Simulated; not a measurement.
## Relaxing ThI4 (P2_1/c) (120 atoms)

How does ThI4 (P2_1/c) (120 atoms) relax, and what do bonds, charges and levels look like afterwards?

Program: an electronic-structure code. Level of theory: Kohn-Sham DFT, PBE, norm-conserving pseudopotentials, plane waves. Results are calculated unless marked as measured.

Report form: the programs' logs are mostly left out.

### Step 1. The structure

The cell holds 120 atoms: 24 Th and 96 I. Cell: a = 23.298 Å, b = 16.136 Å, c = 14.283 Å, α = 90.0°, β = 113.8°, γ = 90.0°. It derives from ThI4 (P2_1/c), repeated 3×2×1. ThI4, space group P2_1/c, structure from the Crystallography Open Database, 3 x 2 x 1 conventional cells; every coordinate displaced by a Gaussian of 0.01 Å.

Before any run, some limits are plain. Sampling is at Γ alone, for a cell whose shortest periodic width is 13 Å. The levels lack spin–orbit coupling, which is large for the heavy elements here.

### Step 2. Single point at the start

The forces at the start show how far the geometry lies from a minimum of this functional.

input.yaml

```yaml
crystal:
  lattice:
    - [23.298, 0.0, 0.0]
    - [0.0, 16.136, 0.0]
    - [-5.77152, 0.0, 13.06465]
  atoms:
    - { symbol: Th, position: [0.00135, 0.00669, 0.18257] }
    - { symbol: Th, position: [0.33078, 0.25733, 0.31666] }
    - { symbol: Th, position: [0.33168, 0.49234, 0.81715] }
    - { symbol: Th, position: [0.00135, 0.24212, 0.68277] }
    - { symbol: I, position: [0.08401, 0.45508, 0.06045] }
    - { symbol: I, position: [0.25034, 0.20538, 0.44085] }
    - { symbol: I, position: [0.24962, 0.04506, 0.94183] }
    - { symbol: I, position: [0.08284, 0.29406, 0.5588] }
    - { symbol: I, position: [0.2264, 0.12707, 0.17933] }
    - { symbol: I, position: [0.10677, 0.37801, 0.32063] }
    - { symbol: I, position: [0.10597, 0.37362, 0.82035] }
    - { symbol: I, position: [0.22735, 0.12405, 0.68064] }
    - { symbol: I, position: [0.25723, 0.34705, 0.09764] }
    - { symbol: I, position: [0.07567, 0.09648, 0.40236] }
    - { symbol: I, position: [0.07608, 0.15441, 0.90307] }
    - { symbol: I, position: [0.25813, 0.40451, 0.59886] }
    - { symbol: I, position: [0.05009, 0.18192, 0.15127] }
    - { symbol: I, position: [0.28431, 0.43194, 0.34902] }
    - { symbol: I, position: [0.28391, 0.31826, 0.84938] }
    - { symbol: I, position: [0.05043, 0.06791, 0.65071] }
    - { symbol: Th, position: [0.00173, 0.50568, 0.18227] }
    - { symbol: Th, position: [0.33122, 0.75728, 0.31606] }
    - { symbol: Th, position: [0.3307, 0.99196, 0.81544] }
    - { symbol: Th, position: [0.00142, 0.74281, 0.68395] }
    - { symbol: I, position: [0.08411, 0.95487, 0.05904] }
    - { symbol: I, position: [0.25093, 0.70492, 0.44355] }
    - { symbol: I, position: [0.25044, 0.54591, 0.94091] }
    - { symbol: I, position: [0.08335, 0.79482, 0.55765] }
    - { symbol: I, position: [0.22707, 0.62582, 0.17985] }
    - { symbol: I, position: [0.10596, 0.87697, 0.31916] }
    - { symbol: I, position: [0.10654, 0.87368, 0.82001] }
    - { symbol: I, position: [0.22674, 0.62358, 0.67983] }
    - { symbol: I, position: [0.25656, 0.84616, 0.0964] }
    - { symbol: I, position: [0.07647, 0.59577, 0.40185] }
    - { symbol: I, position: [0.07645, 0.65354, 0.90278] }
    - { symbol: I, position: [0.25758, 0.90393, 0.59914] }
    - { symbol: I, position: [0.05068, 0.68144, 0.15187] }
    - { symbol: I, position: [0.283, 0.93213, 0.34737] }
    - { symbol: I, position: [0.28183, 0.81781, 0.84643] }
    - { symbol: I, position: [0.04974, 0.56861, 0.65154] }
    - { symbol: Th, position: [0.33582, 0.00829, 0.18404] }
    - { symbol: Th, position: [0.66487, 0.25685, 0.31625] }
    - { symbol: Th, position: [0.66478, 0.49248, 0.81642] }
    - { symbol: Th, position: [0.33597, 0.24183, 0.68467] }
    - { symbol: I, position: [0.4159, 0.45555, 0.05874] }
    - { symbol: I, position: [0.58436, 0.20514, 0.44256] }
    - { symbol: I, position: [0.58376, 0.04556, 0.9415] }
    - { symbol: I, position: [0.41503, 0.29593, 0.55797] }
    - { symbol: I, position: [0.56089, 0.12766, 0.18042] }
    - { symbol: I, position: [0.43948, 0.37632, 0.31903] }
    - { symbol: I, position: [0.43884, 0.37293, 0.82025] }
    - { symbol: I, position: [0.5604, 0.12283, 0.68029] }
    - { symbol: I, position: [0.59067, 0.34482, 0.09789] }
    - { symbol: I, position: [0.40971, 0.09505, 0.40277] }
    - { symbol: I, position: [0.40966, 0.15432, 0.90335] }
    - { symbol: I, position: [0.59057, 0.40355, 0.59732] }
    - { symbol: I, position: [0.38295, 0.18141, 0.15201] }
    - { symbol: I, position: [0.61613, 0.43228, 0.347] }
    - { symbol: I, position: [0.6173, 0.31832, 0.849] }
    - { symbol: I, position: [0.38343, 0.06693, 0.65258] }
    - { symbol: Th, position: [0.33564, 0.5076, 0.18399] }
    - { symbol: Th, position: [0.66423, 0.75778, 0.31553] }
    - { symbol: Th, position: [0.66399, 0.99234, 0.81594] }
    - { symbol: Th, position: [0.33623, 0.74306, 0.68462] }
    - { symbol: I, position: [0.41626, 0.95476, 0.05945] }
    - { symbol: I, position: [0.58342, 0.70518, 0.44105] }
    - { symbol: I, position: [0.58403, 0.54627, 0.94266] }
    - { symbol: I, position: [0.41622, 0.79507, 0.5589] }
    - { symbol: I, position: [0.56099, 0.62618, 0.17964] }
    - { symbol: I, position: [0.43997, 0.8776, 0.32041] }
    - { symbol: I, position: [0.4395, 0.87337, 0.82009] }
    - { symbol: I, position: [0.56011, 0.62371, 0.68078] }
    - { symbol: I, position: [0.59164, 0.84506, 0.09812] }
    - { symbol: I, position: [0.40922, 0.5952, 0.40302] }
    - { symbol: I, position: [0.40879, 0.65421, 0.90113] }
    - { symbol: I, position: [0.59088, 0.90439, 0.59658] }
    - { symbol: I, position: [0.38305, 0.68198, 0.15205] }
    - { symbol: I, position: [0.61574, 0.93127, 0.34886] }
    [... 36 atom lines left out ...]
    - { symbol: I, position: [0.74195, 0.6546, 0.90168] }
    - { symbol: I, position: [0.92429, 0.90441, 0.59773] }
    - { symbol: I, position: [0.71628, 0.68328, 0.15148] }
    - { symbol: I, position: [0.94992, 0.93177, 0.34922] }
    - { symbol: I, position: [0.95019, 0.81821, 0.84935] }
    - { symbol: I, position: [0.71712, 0.56736, 0.65169] }
kpoints:
  mp_grid: { grid: [1, 1, 1] }
hamiltonian:
  xc: pbe
  pseudopotentials: { kind: nc, accuracy: standard }
scf:
  occupations: { method: fixed }
output:
  forces: true
```

Launch:

```bash
$ dft run input.yaml --threads 16 --pin off --max-ram 31232MiB --backend cpu --events-out ev --progress --plain --runs-dir out
```

The job ended after 3 min (16 threads of Arm Neoverse V2, shared host; peak memory 22 GiB; 48 min of CPU time).

The run gave:

```
free energy            : -147231.3940 eV
free energy per atom   : -1226.9283 eV/atom
SCF cycles             : 17
r.m.s. force component : 0.07403 eV/Å
longest force          : 0.314 eV/Å
Fermi energy           : 5.342 eV
```

The r.m.s. force component of 0.074 eV/Å sets the starting point.

Length of the force by element:

```csv
element,coordination,atoms,mean length of the force (eV/Å),spread,least,most
I,all,96,0.101,0.05,0.0274,0.270
Th,all,24,0.163,0.0722,0.0334,0.314
```

### Step 3. Relaxation

With the cell held, the atoms are moved downhill towards a nearby minimum.

input.yaml: that of step 2 with these lines changed.

```diff
@@ -16 +16,4 @@
   forces: true
+relax:
+  f_tol: 0.03
+  max_steps: 60
```

The job ended after 6.5 min (16 threads; peak memory 22 GiB).

Relaxation path:

```csv
step,energy less that of the first step (eV),largest force component (eV/Å)
1,0.0000,0.2848
2,-0.0901,0.1978
3,-0.1337,0.0123
4,-0.1337,0.0123
```

The atoms that moved most (Å):

```csv
atom,dx,dy,dz,length
I39,0.037,-0.015,0.048,0.063
I99,0.000,-0.037,0.031,0.049
I48,0.038,-0.025,0.013,0.048
I37,-0.025,0.028,-0.025,0.045
I78,0.031,0.028,0.014,0.044
I73,-0.040,0.011,-0.012,0.043
I58,0.012,0.013,0.039,0.043
I67,-0.014,-0.031,-0.019,0.039
```

The relaxation changed the energy by -1.11 meV/atom, and atoms moved by 0.026 Å r.m.s., 0.063 Å at most.

### Step 4. Distances and neighbours after relaxation

Bonds before and after, by the cutoffs listed below:

```csv
pair,bonds before,bonds after,mean before (Å),mean after (Å),spread before (Å),spread after (Å)
I-Th,192,192,3.201,3.207,0.058,0.055
```

Density 6.00 g/cm³, 40.93 Å³ an atom.

g(r), total and by pair (bins of 0.2 Å):

```csv
r (Å),total,I-I,I-Th,Th-Th
3.10,2.62,0.00,8.20,0.00
3.30,2.46,0.00,7.70,0.00
3.50,0.00,0.00,0.00,0.00
3.70,1.40,2.19,0.00,0.00
3.90,3.11,4.86,0.00,0.00
4.10,2.04,3.19,0.00,0.00
4.30,0.71,1.10,0.00,0.00
4.50,0.48,0.25,0.00,8.15
4.70,0.29,0.46,0.00,0.00
4.90,0.56,0.86,0.00,0.00
5.10,0.38,0.40,0.00,3.04
5.30,0.46,0.36,0.70,0.00
5.50,1.28,0.69,2.63,0.00
5.70,0.62,0.63,0.67,0.00
5.90,0.94,1.17,0.60,0.00
6.10,2.01,2.06,2.18,0.00
6.30,0.90,0.91,1.01,0.00
6.50,0.46,0.48,0.49,0.00
6.70,1.30,0.90,2.27,0.00
6.90,0.82,0.64,1.29,0.00
7.10,0.97,0.70,1.62,0.00
7.30,1.04,1.24,0.76,0.00
7.50,1.19,1.40,0.71,1.46
7.70,1.29,1.83,0.00,2.69
7.90,0.94,0.65,1.62,0.00
```

Bonds by pair of elements; cutoffs follow the first minimum of g(r), held within bounds set by covalent radii, and pairs that aren't listed don't count as bonded:

```csv
pair A-B,cutoff (Å),bonds,mean length (Å),spread (Å),shortest (Å),B about A,A about B
I-Th,4.04,192,3.21,0.055,3.14,2,8
```

How many atoms have how many bonded neighbours:

```csv
element,mean,2,8
I,2,96,0
Th,8,0,24
```

Bond angles, per cent of each kind in bins of 5°:

```csv
angle (°),I-Th-I,Th-I-Th
65–70,3.6,0.0
70–75,32.1,0.0
75–80,7.1,0.0
80–85,10.7,0.0
85–90,3.6,75.0
90–95,0.0,0.0
95–100,3.6,0.0
100–105,0.0,0.0
105–110,0.0,25.0
110–115,0.0,0.0
115–120,7.1,0.0
120–125,0.0,0.0
125–130,3.6,0.0
130–135,3.6,0.0
135–140,7.1,0.0
140–145,14.3,0.0
145–150,0.0,0.0
150–155,3.6,0.0
```

Bond angles (no mean is given where the spread exceeds 20°):

```csv
angle,count,mean (°),spread (°)
I-Th-I,672,-,-
Th-I-Th,96,93.5,7.8
```

Counting bonds as in the table, all I atoms have 2 and all Th atoms have 8 bonded neighbours.

(Continued in part 2 of 2.)

[Logs are printed without paths, hosts, clocks, repeated set-up lines and the standing remarks that a program may print on its own settings, such as how far it seeks lower states.]

[Hosts, paths, dates, database ids (printed as entryN), source tags and the programs' standing remarks are cut or masked in the printed files.]
